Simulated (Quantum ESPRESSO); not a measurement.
# O K ELNES/XANES of Ca3SnO (Pm-3m) from DFT

Aim: the near-edge shape at the O K edge of Ca3SnO (Pm-3m), and what the core hole does to it.

Calculated with Quantum ESPRESSO 7.5; X-ray absorption near-edge structure, plane-wave PAW LDA, one-electron final states by a Lanczos continued fraction.

## (1) The structure

The structure is cubic, space group Pm-3m (No. 221). The conventional cell has a = 4.834 Å, b = 4.834 Å, c = 4.834 Å, α = 90.00°, β = 90.00°, γ = 90.00°. Nearest to Sn lie 12 Ca at 3.42 Å. Nearest to Ca lie 2 O at 2.42 Å. Nearest to O lie 6 Ca at 2.42 Å. Farther neighbours and most contacts between anions are not listed.

## (2) The field without a hole

The ground state comes first: it tells whether the system has a gap, which decides how the excited electron is treated.

The PAW data sets are made with ld1.x, with reconstruction data.

scf.in

```
&control
   calculation='scf', prefix='x', pseudo_dir='../pp', outdir='tmp', tprnfor=.true.
/
&system
   ibrav=0, nat=5, ntyp=3, nbnd=31
   ecutwfc=50, ecutrho=360
   occupations='smearing', smearing='mv', degauss=0.015
/
&electrons
   conv_thr=5.0e-08, electron_maxstep=120
   mixing_beta=0.5
/
ATOMIC_SPECIES
Sn 1.0 Sn.lda-dn-kjpaw.UPF
Ca 1.0 Ca.lda-spn-kjpaw.UPF
O3 1.0 O.lda-n-kjpaw.UPF
CELL_PARAMETERS angstrom
  4.83400000 0.00000000 0.00000000
  0.00000000 4.83400000 0.00000000
  0.00000000 0.00000000 4.83400000
ATOMIC_POSITIONS crystal
Sn   0.00000000 0.00000000 0.00000000
Ca   0.50000000 0.50000000 0.00000000
Ca   0.50000000 0.00000000 0.50000000
Ca   0.00000000 0.50000000 0.50000000
O3   0.50000000 0.50000000 0.50000000
K_POINTS automatic
6 6 6 0 0 0
```

On the command line:

```bash
> OMP_NUM_THREADS=1 mpirun --oversubscribe --bind-to none -np 4 pw.x -nk 4 -in scf.in > scf.out
```

What it wrote:

```text
     [... banner and references ...]
using ibrav=0 with symmetry is DISCOURAGED, use correct ibrav instead

     G-vector sticks info
     --------------------

     Using Slab Decomposition

     bravais-lattice index     =            0
     lattice parameter (alat)  =       9.1349  a.u.
     unit-cell volume          =     762.2835 (a.u.)^3
     number of atoms/cell      =            5
     number of atomic types    =            3
     number of electrons       =        50.00
     number of Kohn-Sham states=           31
     kinetic-energy cutoff     =      50.0000  Ry
     charge density cutoff     =     360.0000  Ry
     scf convergence threshold =      5.0E-08
     mixing beta               =       0.5000
     number of iterations used =            8  plain     mixing
     Exchange-correlation= SLA  PZ   NOGX NOGC
                           (   1   1   0   0   0   0   0)

     celldm(1)=   9.134936  celldm(2)=   0.000000  celldm(3)=   0.000000
     celldm(4)=   0.000000  celldm(5)=   0.000000  celldm(6)=   0.000000

     crystal axes: (cart. coord. in units of alat)
               a(1) = (   1.000000   0.000000   0.000000 )
               a(2) = (   0.000000   1.000000   0.000000 )
               a(3) = (   0.000000   0.000000   1.000000 )

     reciprocal axes: (cart. coord. in units 2 pi/alat)
               b(1) = (  1.000000  0.000000  0.000000 )
               b(2) = (  0.000000  1.000000  0.000000 )
               b(3) = (  0.000000  0.000000  1.000000 )

     PseudoPot. #1 for Sn:     Pseudo is Projector augmented-wave + core cor, Zval = 14.0

     PseudoPot. #2 for Ca:     Pseudo is Projector augmented-wave + core cor, Zval = 10.0

     ../pp/O.lda-n-kjpaw.UPF
     Pseudo is Projector augmented-wave + core cor, Zval =  6.0
     Shape of augmentation charge: PSQ
     Using radial grid of 1095 points,  4 beta functions with:
                l(1) =   0
                l(2) =   0
                l(3) =   1
                l(4) =   1
     Q(r) pseudized with 0 coefficients

     atomic species   valence    mass     pseudopotential
     Sn               14.00     1.00000     Sn( 1.00)
     Ca               10.00     1.00000     Ca( 1.00)
     O3                6.00     1.00000     O ( 1.00)

     48 Sym. Ops., with inversion, found

   Cartesian axes

     site n.     atom                  positions (alat units)
         1        Sn     tau(   1) = (   0.0000000   0.0000000   0.0000000  )
         2        Ca     tau(   2) = (   0.5000000   0.5000000   0.0000000  )
         3        Ca     tau(   3) = (   0.5000000   0.0000000   0.5000000  )
         4        Ca     tau(   4) = (   0.0000000   0.5000000   0.5000000  )
         5        O3     tau(   5) = (   0.5000000   0.5000000   0.5000000  )

     number of k points=    20  Marzari-Vanderbilt smearing, width (Ry)=  0.0150
                       cart. coord. in units 2pi/alat
        k(    1) = (   0.0000000   0.0000000   0.0000000), wk =   0.0092593
        k(    2) = (   0.0000000   0.0000000   0.1666667), wk =   0.0555556
        k(    3) = (   0.0000000   0.0000000   0.3333333), wk =   0.0555556
        k(    4) = (   0.0000000   0.0000000  -0.5000000), wk =   0.0277778
        k(    5) = (   0.0000000   0.1666667   0.1666667), wk =   0.1111111
[...]
k(   18) = (   0.3333333   0.3333333  -0.5000000), wk =   0.1111111
        k(   19) = (   0.3333333  -0.5000000  -0.5000000), wk =   0.0555556
        k(   20) = (  -0.5000000  -0.5000000  -0.5000000), wk =   0.0092593

     Dense  grid:    87703 G-vectors     FFT dimensions: (  60,  60,  60)

     Smooth grid:    36377 G-vectors     FFT dimensions: (  45,  45,  45)

     Initial potential from superposition of free atoms

     starting charge      49.9863, renormalised to      50.0000
     Starting wfcs are   37 randomized atomic wfcs
     Checking if some PAW data can be deallocated...

[...]
iteration # 13     ecut=    50.00 Ry     beta= 0.50
     Davidson diagonalization with overlap
     ethr =  5.15E-10,  avg # of iterations =  2.9

     total energy              =    -863.12804314 Ry
     estimated scf accuracy    <       0.00000008 Ry

     iteration # 14     ecut=    50.00 Ry     beta= 0.50
     Davidson diagonalization with overlap
     ethr =  1.61E-10,  avg # of iterations =  4.0

     End of self-consistent calculation

          k = 0.0000 0.0000 0.0000 (  4553 PWs)   bands (ev):

   -31.8253 -31.7358 -31.7358 -13.2872 -13.2872 -13.2872 -13.0275 -13.0275
   -13.0275 -12.8995 -12.8995 -12.8995 -11.2706 -11.2706 -11.2706 -11.2639
   -11.2639  -9.3976   1.5018   4.9810   4.9810   4.9810   9.0686   9.0686
     9.2201   9.2201   9.2201   9.8051   9.8051   9.8051  11.0041

          k = 0.0000 0.0000 0.1667 (  4553 PWs)   bands (ev):

   -31.8200 -31.7409 -31.7357 -13.2853 -13.2731 -13.2731 -13.0333 -13.0333
   -13.0309 -12.9523 -12.9099 -12.9099 -11.2706 -11.2684 -11.2684 -11.2627
[...]
8.7997   9.2703   9.8916   9.9089  10.4149  10.4149  11.8916

          k = 0.0000 0.0000 0.3333 (  4556 PWs)   bands (ev):

[...]
8.4090   9.7887  10.1036  10.6060  11.3423  11.3423  12.3484

          k = 0.0000 0.0000-0.5000 (  4524 PWs)   bands (ev):

[...]
8.2721  10.1676  10.2437  11.3828  11.6623  12.2113  12.2113

          k = 0.0000 0.1667 0.1667 (  4557 PWs)   bands (ev):

[...]
8.6113   9.5854  10.0516  10.4612  10.6126  10.6423  12.2503

          k = 0.0000 0.1667 0.3333 (  4551 PWs)   bands (ev):

[...]
k = 0.0000 0.1667-0.5000 (  4540 PWs)   bands (ev):

[...]
k = 0.0000 0.3333 0.3333 (  4558 PWs)   bands (ev):

[...]
k = 0.0000 0.3333-0.5000 (  4538 PWs)   bands (ev):

[...]
k = 0.0000-0.5000-0.5000 (  4540 PWs)   bands (ev):

[...]
k = 0.1667 0.1667 0.1667 (  4566 PWs)   bands (ev):

[...]
k = 0.1667 0.1667 0.3333 (  4542 PWs)   bands (ev):

[...]
k = 0.1667 0.1667-0.5000 (  4562 PWs)   bands (ev):

[...]
k = 0.1667 0.3333 0.3333 (  4546 PWs)   bands (ev):

[...]
k = 0.1667 0.3333-0.5000 (  4542 PWs)   bands (ev):

[...]
k = 0.1667-0.5000-0.5000 (  4536 PWs)   bands (ev):

[...]
k = 0.3333 0.3333 0.3333 (  4548 PWs)   bands (ev):

[...]
k = 0.3333 0.3333-0.5000 (  4540 PWs)   bands (ev):

[...]
7.6777  10.4296  10.4755  10.5883  11.4360  11.4975  12.7278

          k = 0.3333-0.5000-0.5000 (  4568 PWs)   bands (ev):

[...]
7.6991  10.1640  10.3652  10.3652  11.5972  11.5973  11.8189

          k =-0.5000-0.5000-0.5000 (  4632 PWs)   bands (ev):

   -31.7643 -31.7643 -31.7643 -13.8673 -13.2328 -13.2328 -13.2328 -12.9066
   -12.9066 -12.9066 -12.8871 -12.8871 -11.2719 -11.2719 -11.2719 -11.2574
   -11.2574  -8.4471   2.4459   3.7825   3.7825   3.7825   7.5685   7.5685
     7.5685  10.0565  10.0565  10.0566  11.6860  11.6860  11.6861

     the Fermi energy is     9.1138 ev

!    total energy              =    -863.12804315 Ry
     total all-electron energy =    -16566.782753 Ry
     estimated scf accuracy    <          5.6E-09 Ry
     smearing contrib. (-TS)   =       0.00018814 Ry
     internal energy E=F+TS    =    -863.12823129 Ry

     The total energy is F=E-TS. E is the sum of the following terms:
     one-electron contribution =    -142.12937054 Ry
     hartree contribution      =      95.64423706 Ry
     xc contribution           =     -90.82702539 Ry
     ewald contribution        =    -275.59406146 Ry
     one-center paw contrib.   =    -450.22201096 Ry

     convergence has been achieved in  14 iterations

     Forces acting on atoms (cartesian axes, Ry/au):

     atom    1 type  1   force =     0.00000000    0.00000000    0.00000000
     atom    2 type  2   force =     0.00000000    0.00000000    0.00000000
     atom    3 type  2   force =     0.00000000    0.00000000    0.00000000
     atom    4 type  2   force =     0.00000000    0.00000000    0.00000000
     atom    5 type  3   force =     0.00000000    0.00000000    0.00000000

     Total force =     0.000000     Total SCF correction =     0.000000

     XML data file, charge density, pseudopotentials, collected wavefunctions

=------------------------------------------------------------------------------=
   JOB DONE.
=------------------------------------------------------------------------------=
```

Wall time 25 s (4 MPI ranks of Arm Neoverse V2, shared host); peak memory 0.18 GiB; 98 s of CPU time.

Absorbing atoms carry a label of their own (element plus a letter or digit), as the spectrum program needs them as separate species.

The mesh shows no gap, so the system is treated as a metal and the core electron is put at the Fermi level (neutral cell).

## (3) Spectrum without a core hole, O atom 5

Without a hole the spectrum is the empty density of states of the right symmetry on the absorber, weighted by matrix elements. It needs only the small cell and serves as the baseline.

The absorber has 6 Ca at 2.42 Å (octahedral, site symmetry m-3m).

xspectra.in

```
&input_xspectra
   calculation='xanes_dipole', edge='K'
   prefix='x', outdir='tmp', xiabs=3, xe0=9.1138
   xonly_plot=.false., x_save_file='xanes.sav'
   xniter=3000, xcheck_conv=20, xerror=0.005
   xcoordcrys=.false., xepsilon(1)=1, xepsilon(2)=0, xepsilon(3)=0
/
&plot
   xnepoint=413, xemin=-10, xemax=45, terminator=.true., cut_occ_states=.true.
   xgamma=0.4
/
&pseudos
   filecore='../O.wfc'
/
&cut_occ
   cut_desmooth=0.1, cut_stepl=0.05, cut_stepu=0.05, cut_ierror=1e-5
/
6 6 6 0 0 0
```

On the command line:

```bash
> OMP_NUM_THREADS=1 mpirun --oversubscribe --bind-to none -np 4 xspectra.x -nk 4 -in xspectra.in > xspectra.out
```

What it wrote:

```text
     [... banner and references ...]
Reading input_file

     calculation: xanes_dipole

     xepsilon  [cartesian coordinates]:   1.000000   0.000000   0.000000

     xonly_plot: FALSE
        => complete calculation: Lanczos + spectrum plot

     filecore (core-wavefunction file): ../O.wfc

     main plot parameters:
        cut_occ_states: TRUE
        gamma_mode:  constant
        -> using xgamma [eV]:  0.40
        xemin [eV]: -10.00
        xemax [eV]:  45.00
        xnepoint:  413
        xe0 [eV]:   9.113800 (energy zero read in input file)

[...]
Results of STEP 1 successfully written in x_save_file
     x_save_file name:
     ->  xanes.sav
     x_save_file version:  2

     ... End STEP 1 ...

     ... Begin STEP 2 ...

     The spectrum is calculated using the following parameters:
        xe0 [eV]:    9.1138
        the occupied states are elimintate from the spectrum
        xemin [eV]: -10.00
        xemax [eV]:  45.00
        xnepoint:  413
        constant broadening parameter [eV]:    0.400
        Core level energy [eV]:  -543.1
         (from electron binding energy of neutral atoms in X-ray data booklet)

     Cross-section successfully written in xanes.dat

     ... End STEP 2 ...

                                END JOB XSpectra
```

It took 57 s on 4 MPI ranks; peak memory 0.14 GiB; 3.8 min of CPU time.

The O K spectrum, O atom 5, no core hole (energy from the energy zero of the input (xe0, at the border of filled and empty states); intensity scaled to a mean of 1 over the first 20 eV; the points at xe0, where the cut of filled states can leave a spike, are interpolated):

```csv
E (eV),intensity
-2.00,0.05
-1.25,0.07
-0.50,0.12
0.25,0.24
1.00,0.73
1.75,1.32
2.50,1.14
3.25,1.23
4.00,1.02
4.75,1.98
5.50,2.58
6.25,1.88
7.00,1.14
7.75,1.61
8.50,1.05
9.25,0.68
10.00,0.65
10.75,0.59
11.50,0.57
12.25,0.62
13.00,0.63
13.75,0.84
14.50,0.84
15.25,0.90
16.00,0.80
16.75,0.59
17.50,0.87
18.25,0.82
19.00,0.70
19.75,0.71
20.50,0.92
21.25,1.03
22.00,0.86
22.75,0.77
23.50,0.80
24.25,0.82
25.00,0.69
25.75,0.64
26.50,0.79
27.25,0.76
28.00,0.62
28.75,0.62
29.50,0.82
30.25,0.80
31.00,0.86
31.75,0.73
```

Main maxima below 24 eV (height): 2.0 eV (1.33), 3.1 eV (1.28), 5.6 eV (2.58), 7.9 eV (1.63), 15.1 eV (0.93) and 21.0 eV (1.08). A K edge sees empty p states on the absorber.

## (4) Another broadening

The final state's lifetime shortens with energy, so measured features broaden above the edge; the saved Lanczos coefficients are redrawn with a width that grows.

xspectra_plot.in

```
&input_xspectra
   calculation='xanes_dipole', edge='K'
   prefix='x', outdir='tmp', xiabs=3, xe0=9.1138
   xonly_plot=.true., x_save_file='xanes.sav'
   xniter=3000, xcheck_conv=20, xerror=0.005
   xcoordcrys=.false., xepsilon(1)=1, xepsilon(2)=0, xepsilon(3)=0
/
&plot
   xnepoint=413, xemin=-10, xemax=45, terminator=.true., cut_occ_states=.true.
   gamma_mode='variable', gamma_energy(1)=4, gamma_energy(2)=25, gamma_value(1)=0.3, gamma_value(2)=2.5
/
&pseudos
   filecore='../O.wfc'
/
&cut_occ
   cut_desmooth=0.1, cut_stepl=0.05, cut_stepu=0.05, cut_ierror=1e-5
/
6 6 6 0 0 0
```

On the command line:

```bash
> OMP_NUM_THREADS=1 xspectra.x -in xspectra_plot.in > xspectra_plot.out
```

What it wrote:

```text
     [... banner and references ...]
Reading input_file
     -------------------------------------------------------------------------

     calculation: xanes_dipole

     xonly_plot: TRUE
        => only the spectrum plot

     main plot parameters:
        cut_occ_states: TRUE
        gamma_mode:  variable
        -> first, constant up to point ( 4.00, 0.30) [eV]
        -> then, linear up to point (25.00, 2.50) [eV]
        -> finally, constant up to xemax
        xemin [eV]: -10.00
        xemax [eV]:  45.00
        xnepoint:  413
[...]
xemin [eV]: -10.00
        xemax [eV]:  45.00
        xnepoint:  413
        energy-dependent broadening parameter:
         -> first, constant up to point ( 4.00, 0.30) [eV]
         -> then, linear up to point (25.00, 2.50) [eV]
         -> finally, constant up to xemax
        Core level energy [eV]:  -543.1
         (from electron binding energy of neutral atoms in X-ray data booklet)

     Cross-section successfully written in xanes.dat

     -------------------------------------------------------------------------
                                END JOB XSpectra
     -------------------------------------------------------------------------
[key lines of the parts left out:]
Fermi level [eV]:   9.2703
```

Run time: 2.4 s. Hardware: 1 MPI rank; peak memory 0.05 GiB.

With a Lorentzian half width 0.3 eV up to 4 eV, rising linearly to 2.5 eV at 25 eV, the maxima are 2.1 eV (1.42), 3.1 eV (1.38), 5.4 eV (2.50), 7.8 eV (1.40) and 21.0 eV (0.80).

## (5) Reference energy of the supercell

The photon energy needs a difference of total energies, so the cell and mesh of the coming hole run are first run without a hole.

scf.in

```
&control
   calculation='scf', prefix='x', pseudo_dir='../pp', outdir='tmp', tprnfor=.true.
/
&system
   ibrav=0, nat=10, ntyp=3, nbnd=62
   ecutwfc=50, ecutrho=360
   occupations='smearing', smearing='mv', degauss=0.015
/
&electrons
   conv_thr=1.0e-07, electron_maxstep=120
   mixing_beta=0.5
/
ATOMIC_SPECIES
Sn 1.0 Sn.lda-dn-kjpaw.UPF
Ca 1.0 Ca.lda-spn-kjpaw.UPF
O 1.0 O.lda-n-kjpaw.UPF
CELL_PARAMETERS angstrom
  4.83400000 0.00000000 4.83400000
  0.00000000 4.83400000 4.83400000
  0.00000000 -4.83400000 4.83400000
ATOMIC_POSITIONS crystal
Sn   0.00000000 0.00000000 0.00000000
Sn   0.00000000 0.50000000 0.50000000
Ca   0.50000000 0.00000000 0.50000000
Ca   0.50000000 0.50000000 0.00000000
Ca   0.50000000 0.00000000 0.00000000
Ca   0.50000000 0.50000000 0.50000000
Ca   0.00000000 0.50000000 0.00000000
Ca   0.00000000 0.00000000 0.50000000
O    0.50000000 0.25000000 0.75000000
O    0.50000000 0.75000000 0.25000000
K_POINTS automatic
5 5 5 0 0 0
```

On the command line:

```bash
> OMP_NUM_THREADS=1 mpirun --oversubscribe --bind-to none -np 4 pw.x -nk 4 -in scf.in > scf.out
```

What it wrote:

```text
     [... banner and references ...]
[banner, memory and clock lines left out]
Found identity + (  0.0000 -0.5000 -0.5000) symmetry
     This is a supercell, fractional translations are disabled
     using ibrav=0 with symmetry is DISCOURAGED, use correct ibrav instead

     G-vector sticks info

     bravais-lattice index     =            0
     lattice parameter (alat)  =      12.9188  a.u.
     unit-cell volume          =    1524.5671 (a.u.)^3
[...]
atom    1 type  1   force =     0.00000000   -0.00000000   -0.00000000
     atom    2 type  1   force =     0.00000000   -0.00000000    0.00000000
     atom    3 type  2   force =    -0.00000000    0.00000000    0.00000000
[...]
atom    9 type  3   force =     0.00000000    0.00000000   -0.00000000
     atom   10 type  3   force =    -0.00000000   -0.00000000    0.00000000

     Total force =     0.000000     Total SCF correction =     0.000000

     XML data file, charge density, pseudopotentials, collected wavefunctions
[key lines of the parts left out:]
!    total energy              =   -1726.25770336 Ry
the Fermi energy is     9.1839 ev
convergence has been achieved in  13 iterations
```

The job ended after 65 s (4 MPI ranks; peak memory 0.36 GiB; 4.3 min of CPU time).

Reference energy: -450805.146 eV with the cores included.

(Part 1 of 3 ends here.)

[Banner, clock and machine lines of the logs are left out without a mark of their own.]

[Logs are printed without paths, hosts, clocks, repeated set-up lines and the standing remarks that a program may print on its own settings, such as how far it seeks lower states.]

[Hosts, paths, dates, database ids (printed as entryN), source tags and the programs' standing remarks are cut or masked in the printed files.]

[Lists of maxima count a maximum above −3 eV only where it reaches 4 % of the highest in the window and stands out from its surroundings by 2 % of it (1.5 % where it reaches 55 %); shoulders and weaker maxima are passed over, and of the rest the first, up to two pre-edge ones and the few strongest are named.]
